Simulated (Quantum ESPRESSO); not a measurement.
# The (111) face of fcc Sr (6-atom slab): surface electronic structure, part 3 of 4

Wanted: the bands by layer, the work function or ionisation potential, and valence spectra of the (111) face of fcc Sr (6-atom slab).

Quantum ESPRESSO 7.5; DFT, PBEsol, plane waves, ultrasoft GBRV pseudopotentials, scalar-relativistic.

So far, work function, upper face (eV): step 4 (planar potential and vacuum level) 2.60.

### 5. Bands by layer

The bands are solved at chosen points on the fixed potential, and their plane-wave coefficients give each state's share by layer.

File bands.in:

```
&control
  calculation = 'bands'
  prefix = 'pes'
  outdir = './tmp'
  pseudo_dir = './pp'
  verbosity = 'high'
/
&system
  ibrav = 0
  nat = 6
  ntyp = 1
  ecutwfc = 40.0
  ecutrho = 200.0
  occupations = 'smearing'
  nbnd = 48
  smearing = 'fd'
  degauss = 0.00367
/
&electrons
  conv_thr = 3.6e-08
  mixing_beta = 0.3
  electron_maxstep = 120
  mixing_mode = 'local-TF'
  diago_full_acc = .true.
/
ATOMIC_SPECIES
Sr 87.6200 sr_pbesol_v1.uspp.F.UPF
CELL_PARAMETERS angstrom
 4.302532440 0.000000000 0.000000000
 2.151266220 3.726100660 0.000000000
 0.000000000 0.000000000 30.565014080
ATOMIC_POSITIONS crystal
Sr 0.000000000 0.000000000 0.775954080
Sr 0.333333330 0.333333330 0.667888750
Sr 0.666666670 0.666666670 0.557467710
Sr 1.000000000 0.000000000 0.442532290
Sr 0.333333330 0.333333330 0.332111250
Sr 0.666666670 0.666666670 0.224045920
K_POINTS crystal
48
 -0.33333333 0.33333333 0.00000000 1
 -0.36666667 0.31666667 0.00000000 1
 -0.40000000 0.30000000 0.00000000 1
 -0.43333333 0.28333333 0.00000000 1
 -0.46666667 0.26666667 0.00000000 1
 0.50000000 0.25000000 0.00000000 1
 ! [... 40 more points ...]
 -0.36666667 0.26666667 0.00000000 1
 -0.35000000 0.30000000 0.00000000 1
```

On the command line:

```console
$ OMP_NUM_THREADS=1 mpirun -n 4 pw.x -nk 4 -in bands.in > bands.out
```

Log:

```text
[banner, memory and clock lines left out]
Program PWSCF v.7.5 starts

          URL

     Atomic positions and unit cell read from directory:
     ./tmp/pes.save/

     Message from routine setup:
     using ibrav=0 with symmetry is DISCOURAGED, use correct ibrav instead

     G-vector sticks info

     bravais-lattice index     =            0
     lattice parameter (alat)  =       8.1306  a.u.
     unit-cell volume          =    3306.7392 (a.u.)^3
     number of atoms/cell      =            6
     number of atomic types    =            1
     number of electrons       =        60.00
     number of Kohn-Sham states=           48
     kinetic-energy cutoff     =      40.0000  Ry
     charge density cutoff     =     200.0000  Ry
     Exchange-correlation= SLA  PW   PSX  PSC
                           (   1   4  10   8   0   0   0)

     celldm(1)=   8.130608  celldm(2)=   0.000000  celldm(3)=   0.000000
     celldm(4)=   0.000000  celldm(5)=   0.000000  celldm(6)=   0.000000

     crystal axes: (cart. coord. in units of alat)
               a(1) = (   1.000000   0.000000   0.000000 )
               a(2) = (   0.500000   0.866025   0.000000 )
               a(3) = (   0.000000   0.000000   7.103959 )

     reciprocal axes: (cart. coord. in units 2 pi/alat)
               b(1) = (  1.000000 -0.577351  0.000000 )
               b(2) = (  0.000000  1.154701  0.000000 )
               b(3) = (  0.000000  0.000000  0.140767 )

     PseudoPot. # 1 for Sr read from file:
     ./pp/sr_pbesol_v1.uspp.F.UPF
     Pseudo is Ultrasoft + core correction, Zval = 10.0
     Generated by new atomic code, or converted to UPF format
     Using radial grid of  883 points,  6 beta functions with:
                l(1) =   0
                l(2) =   0
                l(3) =   1
                l(4) =   1
                l(5) =   2
                l(6) =   2
     Q(r) pseudized with  6 coefficients,  rinner =    1.400   1.400   1.400
                                                       1.400   1.400

     atomic species   valence    mass     pseudopotential
     Sr               10.00    87.62000     Sr( 1.00)

     12 Sym. Ops., with inversion, found ( 6 have fractional translation)

                                    s                        frac. trans.

      isym =  1     identity

 cryst.   s( 1) = (     1          0          0      )
                  (     0          1          0      )
                  (     0          0          1      )

 cart.    s( 1) = (  1.0000000  0.0000000  0.0000000 )
                  (  0.0000000  1.0000000  0.0000000 )
                  (  0.0000000  0.0000000  1.0000000 )

      isym =  2     180 deg rotation - cart. axis [1,0,0]

 cryst.   s( 2) = (     1          0          0      )    f =(  0.3333333 )
                  (     1         -1          0      )       (  0.3333333 )
                  (     0          0         -1      )       (  0.0000000 )

 cart.    s( 2) = (  1.0000000  0.0000000  0.0000000 )    f =(  0.5000000 )
                  (  0.0000000 -1.0000000  0.0000000 )       (  0.2886750 )
                  (  0.0000000  0.0000000 -1.0000000 )       (  0.0000000 )

      isym =  3     120 deg rotation - cryst. axis [0,0,1]

 cryst.   s( 3) = (    -1          1          0      )
                  (    -1          0          0      )
                  (     0          0          1      )

 cart.    s( 3) = ( -0.5000000 -0.8660258  0.0000000 )
                  (  0.8660250 -0.5000000  0.0000000 )
                  (  0.0000000  0.0000000  1.0000000 )

      isym =  4     120 deg rotation - cryst. axis [0,0,-1]

 cryst.   s( 4) = (     0         -1          0      )
                  (     1         -1          0      )
                  (     0          0          1      )

 cart.    s( 4) = ( -0.5000000  0.8660258  0.0000000 )
                  ( -0.8660250 -0.5000000  0.0000000 )
                  (  0.0000000  0.0000000  1.0000000 )

      isym =  5     180 deg rotation - cryst. axis [0,1,0]

 cryst.   s( 5) = (     0         -1          0      )    f =(  0.3333333 )
                  (    -1          0          0      )       (  0.3333333 )
                  (     0          0         -1      )       (  0.0000000 )

 cart.    s( 5) = ( -0.5000000 -0.8660258  0.0000000 )    f =(  0.5000000 )
                  ( -0.8660250  0.5000000  0.0000000 )       (  0.2886750 )
                  (  0.0000000  0.0000000 -1.0000000 )       (  0.0000000 )

      isym =  6     180 deg rotation - cryst. axis [1,1,0]

 cryst.   s( 6) = (    -1          1          0      )    f =(  0.3333333 )
                  (     0          1          0      )       (  0.3333333 )
                  (     0          0         -1      )       (  0.0000000 )

 cart.    s( 6) = ( -0.5000000  0.8660258  0.0000000 )    f =(  0.5000000 )
                  (  0.8660250  0.5000000  0.0000000 )       (  0.2886750 )
                  (  0.0000000  0.0000000 -1.0000000 )       (  0.0000000 )

      isym =  7     inversion

 cryst.   s( 7) = (    -1          0          0      )    f =(  0.3333333 )
                  (     0         -1          0      )       (  0.3333333 )
                  (     0          0         -1      )       (  0.0000000 )

 cart.    s( 7) = ( -1.0000000  0.0000000  0.0000000 )    f =(  0.5000000 )
                  (  0.0000000 -1.0000000  0.0000000 )       (  0.2886750 )
                  (  0.0000000  0.0000000 -1.0000000 )       (  0.0000000 )

      isym =  8     inv. 180 deg rotation - cart. axis [1,0,0]

 cryst.   s( 8) = (    -1          0          0      )
                  (    -1          1          0      )
                  (     0          0          1      )

 cart.    s( 8) = ( -1.0000000  0.0000000  0.0000000 )
                  (  0.0000000  1.0000000  0.0000000 )
                  (  0.0000000  0.0000000  1.0000000 )

      isym =  9     inv. 120 deg rotation - cryst. axis [0,0,1]

 cryst.   s( 9) = (     1         -1          0      )    f =(  0.3333333 )
                  (     1          0          0      )       (  0.3333333 )
                  (     0          0         -1      )       (  0.0000000 )

 cart.    s( 9) = (  0.5000000  0.8660258  0.0000000 )    f =(  0.5000000 )
                  ( -0.8660250  0.5000000  0.0000000 )       (  0.2886750 )
                  (  0.0000000  0.0000000 -1.0000000 )       (  0.0000000 )

      isym = 10     inv. 120 deg rotation - cryst. axis [0,0,-1]

 cryst.   s(10) = (     0          1          0      )    f =(  0.3333333 )
                  (    -1          1          0      )       (  0.3333333 )
                  (     0          0         -1      )       (  0.0000000 )

[...]
Dense  grid:   157953 G-vectors     FFT dimensions: (  45,  45, 270)

     Smooth grid:   113153 G-vectors     FFT dimensions: (  36,  36, 240)

     Dynamical RAM for                 wfc:      10.35 MB

     Dynamical RAM for     wfc (w. buffer):      10.35 MB

     Dynamical RAM for           str. fact:       2.41 MB

     Dynamical RAM for           local pot:       0.00 MB

     Dynamical RAM for          nlocal pot:      23.28 MB

     Dynamical RAM for                qrad:       1.14 MB

     Dynamical RAM for          rho,v,vnew:      19.74 MB

     Dynamical RAM for           G-vectors:       9.90 MB

     Dynamical RAM for          h,s,v(r/c):       0.42 MB

     Dynamical RAM for          <psi|beta>:       0.08 MB

     Dynamical RAM for                 psi:      20.69 MB

     Dynamical RAM for                hpsi:      20.69 MB

     Dynamical RAM for                spsi:      20.69 MB

     Dynamical RAM for      wfcinit/wfcrot:      20.75 MB

     Dynamical RAM for           addusdens:     117.50 MB

     Check: negative core charge=   -0.000001

     The potential is recalculated from file :
     ./tmp/pes.save/charge-density

     negative rho (up, down):  4.004E-01 0.000E+00
     Starting wfcs are   78 randomized atomic wfcs

     Band Structure Calculation
     Davidson diagonalization with overlap

     Computing kpt #:     1  of    12 on this pool

     Computing kpt #:     2  of    12 on this pool

     Computing kpt #:     3  of    12 on this pool

     Computing kpt #:     4  of    12 on this pool

     Computing kpt #:     5  of    12 on this pool

     Computing kpt #:     6  of    12 on this pool

     Computing kpt #:     7  of    12 on this pool

     Computing kpt #:     8  of    12 on this pool

     Computing kpt #:     9  of    12 on this pool

     Computing kpt #:    10  of    12 on this pool

     Computing kpt #:    11  of    12 on this pool

     Computing kpt #:    12  of    12 on this pool

     ethr =  6.00E-11,  avg # of iterations = 56.2

     End of band structure calculation

          k =-0.3333 0.5774 0.0000 ( 14088 PWs)   bands (ev):

   -34.2135 -34.2135 -33.8877 -33.8877 -33.7911 -33.7911 -16.2645 -16.2645
   -16.2132 -16.2132 -16.2096 -16.2096 -15.9390 -15.9387 -15.9387 -15.9143
   -15.8899 -15.8899 -15.8169 -15.8169 -15.8070 -15.8070 -15.7971 -15.7950
     2.3864   2.4444   2.4444   2.4467   2.5619   2.5619   2.7344   2.7344
     2.7529   2.9785   2.9785   3.1916   3.3258   3.4972   3.4972   3.6237
     3.6237   3.8522   3.8955   5.1710   5.1710   5.5085   5.6587   5.6587

          k =-0.3667 0.5774 0.0000 ( 14110 PWs)   bands (ev):

   -34.2135 -34.2135 -33.8879 -33.8876 -33.7911 -33.7911 -16.2646 -16.2646
   -16.2182 -16.2182 -16.2039 -16.2039 -15.9444 -15.9403 -15.9329 -15.9123
   -15.8919 -15.8876 -15.8202 -15.8167 -15.8063 -15.8030 -15.7969 -15.7949
     2.2242   2.3119   2.4863   2.5318   2.5666   2.6114   2.6171   2.7693
     2.8250   2.9388   3.0573   3.2113   3.3015   3.5107   3.5198   3.5944
     3.6132   3.8858   3.9252   5.1692   5.1846   5.4793   5.6376   5.6783

          k =-0.4000 0.5774 0.0000 ( 14134 PWs)   bands (ev):

   -34.2137 -34.2137 -33.8883 -33.8875 -33.7912 -33.7912 -16.2649 -16.2649
   -16.2231 -16.2231 -16.1965 -16.1965 -15.9487 -15.9437 -15.9279 -15.9077
   -15.8932 -15.8849 -15.8230 -15.8194 -15.8017 -15.7984 -15.7962 -15.7942
     2.0037   2.1074   2.3481   2.5798   2.6074   2.6406   2.6596   2.7212
[...]
k =-0.4333 0.5774 0.0000 ( 14118 PWs)   bands (ev):

[...]
k =-0.4667 0.5774 0.0000 ( 14138 PWs)   bands (ev):

[...]
k = 0.5000 0.0000 0.0000 ( 14126 PWs)   bands (ev):

[...]
k = 0.4667-0.0000 0.0000 ( 14126 PWs)   bands (ev):

[...]
k = 0.4333 0.0000 0.0000 ( 14114 PWs)   bands (ev):

[...]
k = 0.4000-0.0000 0.0000 ( 14108 PWs)   bands (ev):

[...]
k = 0.3667-0.0000 0.0000 ( 14108 PWs)   bands (ev):

[...]
k = 0.3333 0.0000 0.0000 ( 14110 PWs)   bands (ev):

[...]
k = 0.3000 0.0000 0.0000 ( 14118 PWs)   bands (ev):

[...]
k = 0.2667-0.0000 0.0000 ( 14110 PWs)   bands (ev):

[...]
k = 0.2333 0.0000 0.0000 ( 14114 PWs)   bands (ev):

[...]
k = 0.2000-0.0000 0.0000 ( 14100 PWs)   bands (ev):

[...]
k = 0.1667-0.0000 0.0000 ( 14087 PWs)   bands (ev):

[...]
k = 0.1333 0.0000 0.0000 ( 14097 PWs)   bands (ev):

[...]
k = 0.1000-0.0000 0.0000 ( 14095 PWs)   bands (ev):

[...]
k = 0.0667-0.0000 0.0000 ( 14127 PWs)   bands (ev):

[...]
k = 0.0333 0.0000 0.0000 ( 14127 PWs)   bands (ev):

[...]
k = 0.0000 0.0000 0.0000 ( 14127 PWs)   bands (ev):

[...]
k = 0.0278-0.0160 0.0000 ( 14131 PWs)   bands (ev):

[...]
k = 0.0556-0.0321 0.0000 ( 14121 PWs)   bands (ev):

[...]
k = 0.0833-0.0481 0.0000 ( 14101 PWs)   bands (ev):

[...]
k = 0.1111-0.0642 0.0000 ( 14074 PWs)   bands (ev):

[...]
k = 0.1389-0.0802 0.0000 ( 14092 PWs)   bands (ev):

[...]
k = 0.1667-0.0962 0.0000 ( 14072 PWs)   bands (ev):

[...]
k = 0.1944-0.1123 0.0000 ( 14078 PWs)   bands (ev):

[...]
k = 0.2222-0.1283 0.0000 ( 14126 PWs)   bands (ev):

[...]
k = 0.2500-0.1443 0.0000 ( 14128 PWs)   bands (ev):

[...]
k = 0.2778-0.1604 0.0000 ( 14136 PWs)   bands (ev):

[...]
k = 0.3056-0.1764 0.0000 ( 14136 PWs)   bands (ev):

[...]
k = 0.3333-0.1925 0.0000 ( 14128 PWs)   bands (ev):

[...]
k = 0.3611-0.2085 0.0000 ( 14136 PWs)   bands (ev):

[...]
k = 0.3889-0.2245 0.0000 ( 14152 PWs)   bands (ev):

[...]
k = 0.4167-0.2406 0.0000 ( 14152 PWs)   bands (ev):

[...]
k = 0.4444-0.2566 0.0000 ( 14160 PWs)   bands (ev):

[...]
k = 0.4722-0.2726 0.0000 ( 14154 PWs)   bands (ev):

[...]
k = 0.5000-0.2887 0.0000 ( 14162 PWs)   bands (ev):

[...]
k =-0.4833 0.3175 0.0000 ( 14166 PWs)   bands (ev):

[...]
k =-0.4667 0.3464 0.0000 ( 14158 PWs)   bands (ev):

[...]
k =-0.4500 0.3753 0.0000 ( 14162 PWs)   bands (ev):

[...]
k =-0.4333 0.4041 0.0000 ( 14154 PWs)   bands (ev):

[...]
k =-0.4167 0.4330 0.0000 ( 14112 PWs)   bands (ev):

[...]
k =-0.4000 0.4619 0.0000 ( 14136 PWs)   bands (ev):

[...]
k =-0.3833 0.4907 0.0000 ( 14124 PWs)   bands (ev):

[...]
k =-0.3667 0.5196 0.0000 ( 14134 PWs)   bands (ev):

[...]
2.8375   3.0242   3.0996   3.2538   3.3364   3.4377   3.5274   3.5626
     3.7094   3.9429   3.9838   5.1900   5.1920   5.4568   5.6192   5.6590

          k =-0.3500 0.5485 0.0000 ( 14116 PWs)   bands (ev):

   -34.2135 -34.2135 -33.8879 -33.8876 -33.7911 -33.7911 -16.2646 -16.2646
   -16.2187 -16.2186 -16.2035 -16.2035 -15.9451 -15.9405 -15.9323 -15.9124
   -15.8916 -15.8877 -15.8206 -15.8170 -15.8059 -15.8028 -15.7969 -15.7950
     2.3038   2.3314   2.3851   2.4917   2.5896   2.5912   2.6734   2.7296
     2.8391   2.9669   3.0274   3.2341   3.2982   3.4620   3.5568   3.6006
     3.6176   3.8810   3.9223   5.1757   5.1795   5.4904   5.6326   5.6751

     XML data file, pseudopotentials, collected wavefunctions

                                        0.00s GPU  (     791 calls)
```

It took 2.2 min on 4 MPI ranks of Intel Xeon Platinum 8488C (Sapphire Rapids), shared host.

A(k,E), total over k along the path and E. Zero: Fermi level.

Ten even steps from '_' (0.0 eV⁻¹) to '@' (12.5 eV⁻¹), each cell a mean:
```
::::::----====++**##%%@@@@@@%%##**++++++++++======----::::::
......::--------==**##******##**==------------------::......
::------------==++==--::::::::--++==--::::::::::::--------::
****++====++**++--::::::::::::::--==++++==--------====++****
******##**++==--::::::::::::::::::----++++++++++++++********
%%##++==--::::........................::--============++**%%
====--::::......__________________......::::------====++++==
__..::::............__________............::--======--::..__
______::::..............................::::::......________
________..::..........................::::..________________
__________..::......................::..____________________
____________......................::..______________________
________________....::............__________________________
______________________......________________________________
____________________________________________________________
____________________________________________________________
____________________________________________________________
____________________________________________________________
____________________________________________________________
____________________________________________________________
____________________________________________________________
____________________________________________________________
```
Columns: k along the path (Å⁻¹) from 0 to 2.30; rows upwards: E (eV) from -7.7 to 2.55.

A(k,E), top over k along the path and E. Zero: Fermi level.

Values in eV⁻¹, 12 rows by 16 columns, each cell a mean:
```
0.59 0.74 1.19 1.19 1.22 1.71 1.87 1.82 1.42 1.14 1.23 1.30 1.29 1.07 0.67 0.59
1.30 1.03 0.78 0.99 1.11 0.77 0.60 0.65 0.98 1.10 0.81 0.67 0.68 0.82 1.12 1.31
1.54 1.62 1.36 0.98 0.79 0.77 0.77 0.77 0.78 0.85 1.14 1.32 1.36 1.38 1.46 1.51
0.88 0.69 0.53 0.39 0.25 0.20 0.21 0.21 0.21 0.31 0.48 0.65 0.79 0.86 0.95 0.90
0.12 0.33 0.48 0.39 0.32 0.26 0.21 0.23 0.29 0.35 0.44 0.53 0.45 0.35 0.19 0.11
0.04 0.06 0.22 0.43 0.42 0.36 0.36 0.36 0.38 0.45 0.38 0.14 0.06 0.06 0.05 0.04
0.02 0.03 0.04 0.13 0.33 0.44 0.44 0.44 0.40 0.23 0.07 0.03 0.03 0.03 0.02 0.02
0.01 0.02 0.02 0.03 0.05 0.12 0.17 0.15 0.08 0.04 0.02 0.02 0.02 0.02 0.01 0.01
0.01 0.01 0.01 0.01 0.02 0.02 0.03 0.03 0.02 0.02 0.01 0.01 0.01 0.01 0.01 0.01
0.01 0.01 0.01 0.01 0.01 0.01 0.01 0.01 0.01 0.01 0.01 0.01 0.01 0.01 0.01 0.01
0.01 0.01 0.01 0.01 0.01 0.01 0.01 0.01 0.01 0.01 0.01 0.01 0.01 0.01 0.01 0.01
0.00 0.00 0.00 0.01 0.01 0.01 0.01 0.01 0.01 0.01 0.00 0.00 0.00 0.00 0.00 0.00
```
Columns: k along the path (Å⁻¹) from 0 to 2.30; rows upwards: E (eV) from -7.7 to 2.55.

A(k,E), middle over k along the path and E. Zero: Fermi level.

Values in eV⁻¹, 12 rows by 16 columns, each cell a mean:
```
0.25 0.36 0.46 0.64 0.92 1.44 1.56 1.54 1.17 0.78 0.71 0.67 0.65 0.55 0.35 0.25
0.62 0.82 0.88 0.92 0.90 0.58 0.47 0.50 0.77 0.93 0.77 0.69 0.67 0.70 0.70 0.61
1.39 1.26 1.07 0.71 0.45 0.38 0.36 0.37 0.40 0.55 0.89 0.98 0.92 0.97 1.18 1.39
0.97 0.69 0.43 0.32 0.21 0.13 0.11 0.12 0.16 0.26 0.38 0.57 0.72 0.79 0.95 1.00
0.12 0.37 0.41 0.28 0.29 0.29 0.26 0.28 0.30 0.28 0.33 0.50 0.51 0.41 0.22 0.11
0.04 0.06 0.26 0.39 0.30 0.23 0.24 0.24 0.25 0.35 0.38 0.17 0.07 0.06 0.04 0.04
0.02 0.02 0.04 0.16 0.34 0.37 0.34 0.35 0.37 0.26 0.08 0.03 0.02 0.02 0.02 0.02
0.01 0.01 0.02 0.03 0.06 0.16 0.22 0.20 0.10 0.04 0.02 0.02 0.01 0.01 0.01 0.01
0.01 0.01 0.01 0.01 0.02 0.02 0.03 0.03 0.02 0.01 0.01 0.01 0.01 0.01 0.01 0.01
0.01 0.01 0.01 0.01 0.01 0.01 0.01 0.01 0.01 0.01 0.01 0.01 0.01 0.01 0.01 0.01
0.00 0.00 0.01 0.01 0.01 0.01 0.01 0.01 0.01 0.01 0.01 0.01 0.00 0.00 0.00 0.00
0.00 0.00 0.00 0.00 0.00 0.00 0.01 0.00 0.00 0.00 0.00 0.00 0.00 0.00 0.00 0.00
```
Columns: k along the path (Å⁻¹) from 0 to 2.30; rows upwards: E (eV) from -7.7 to 2.55.

Peaks of A(k,E) at the labelled points: for each region the eleven nearest the zero at most, each over 6 % of that point's highest, and the highest may be left out; weight and spread sum the levels within three half widths or 0.3 eV, so near peaks share levels. Peaks of the spectral function, the first 40 of 45 rows:

```csv
point,weight on,E (eV),A (1/eV),weight near the peak,rms spread of levels (eV)
K,total,-0.14,11.56,11,0.202
K,total,0.88,8.794,10,0.309
K,total,2.54,4.404,5,0.221
K,top,-0.12,1.606,1.462,0.198
K,top,0.96,2.146,2.153,0.231
K,top,2.52,1.165,1.025,0.235
K,middle,0.08,2.084,2.066,0.276
K,middle,0.82,1.521,1.215,0.212
Γ,total,-3.44,2.802,3,0.266
Γ,total,-2.98,2.359,3,0.386
Γ,total,-2.44,2.178,2,0.261
Γ,total,-1.82,2.154,2,0.253
Γ,total,-1.32,2.063,2,0.253
Γ,total,0.26,3.72,3,0.165
Γ,total,1.04,2.922,3,0.364
Γ,total,1.48,3.422,3,0.409
Γ,total,2.26,16.13,13,0.123
Γ,top,-3.38,0.473,0.526,0.252
Γ,top,-2.98,0.541,0.684,0.375
Γ,top,-2.46,0.489,0.487,0.261
Γ,top,-1.82,0.389,0.282,0.242
Γ,top,-1.34,0.255,0.282,0.242
Γ,top,0.26,1.073,0.832,0.149
Γ,top,1.02,0.58,0.579,0.364
Γ,top,2.14,2.951,2.21,0.106
Γ,middle,-3.6,0.468,0.271,0.056
Γ,middle,-2.96,0.492,0.363,0.249
Γ,middle,-2.46,0.244,0.345,0.224
Γ,middle,-1.82,0.346,0.366,0.252
Γ,middle,-1.32,0.394,0.366,0.252
Γ,middle,0.54,0.426,0.498,0.346
Γ,middle,1.04,0.46,0.507,0.362
Γ,middle,1.46,0.52,0.437,0.371
Γ,middle,2.3,2.441,1.874,0.118
M,total,-0.72,6.964,6,0.185
M,total,0.32,7.753,7,0.197
M,total,1.04,5.003,5,0.29
M,total,2.24,7.484,7,0.238
M,top,-0.7,1.253,0.958,0.166
M,top,0.6,1.901,1.751,0.27
```

States with weight above 0.08 nearest the zero at K of the zone, within the window kept, -3.6 to 2.6 eV (levels that the program groups as degenerate share a row):

```csv
E (eV),"weight, total","weight, top","weight, middle"
-0.27,1.00,0.16,0.17
-0.21,2.00,0.14,0.45
-0.21,1.00,0.23,0.04
-0.10,2.00,0.27,0.07
0.08,2.00,0.29,0.42
0.10,1.00,0.14,0.53
0.32,2.00,0.24,0.10
0.53,1.00,0.24,0.09
0.67,1.00,0.21,0.20
0.84,2.00,0.29,0.56
```

States with weight above 0.08 nearest the zero at Γ of the zone, within the window kept, -3.6 to 2.6 eV (levels that the program groups as degenerate share a row):

```csv
E (eV),"weight, total","weight, top","weight, middle"
-1.82,1.00,0.18,0.16
-1.32,1.00,0.10,0.20
0.15,1.00,0.26,0.12
0.29,1.00,0.37,0.04
0.55,1.00,0.20,0.16
1.02,1.00,0.19,0.17
1.44,1.00,0.18,0.17
2.02,1.00,0.15,0.09
2.09,2.00,0.49,0.24
2.12,2.00,0.74,0.07
```

States with weight above 0.08 nearest the zero at M of the zone, within the window kept, -3.6 to 2.6 eV (levels that the program groups as degenerate share a row):

```csv
E (eV),"weight, total","weight, top","weight, middle"
-0.85,1.00,0.14,0.21
-0.71,1.00,0.15,0.26
-0.67,1.00,0.27,0.02
-0.66,1.00,0.17,0.14
0.05,1.00,0.08,0.29
0.13,1.00,0.21,0.07
0.26,1.00,0.21,0.09
0.35,2.00,0.11,0.51
0.60,2.00,0.97,0.00
1.00,1.00,0.04,0.36
```

[end of part 3 of 4]

[Logs are printed without paths, hosts, clocks, repeated set-up lines and the standing remarks that a program may print on its own settings, such as how far it seeks lower states.]

[Hosts, paths, dates, database ids (printed as entryN), source tags and the programs' standing remarks are cut or masked in the printed files.]

[Maps of the electrostatic potential energy from the unnamed code leave out the sawtooth potential of an applied field or a dipole correction, so their vacuum need not be flat; work functions include it.]
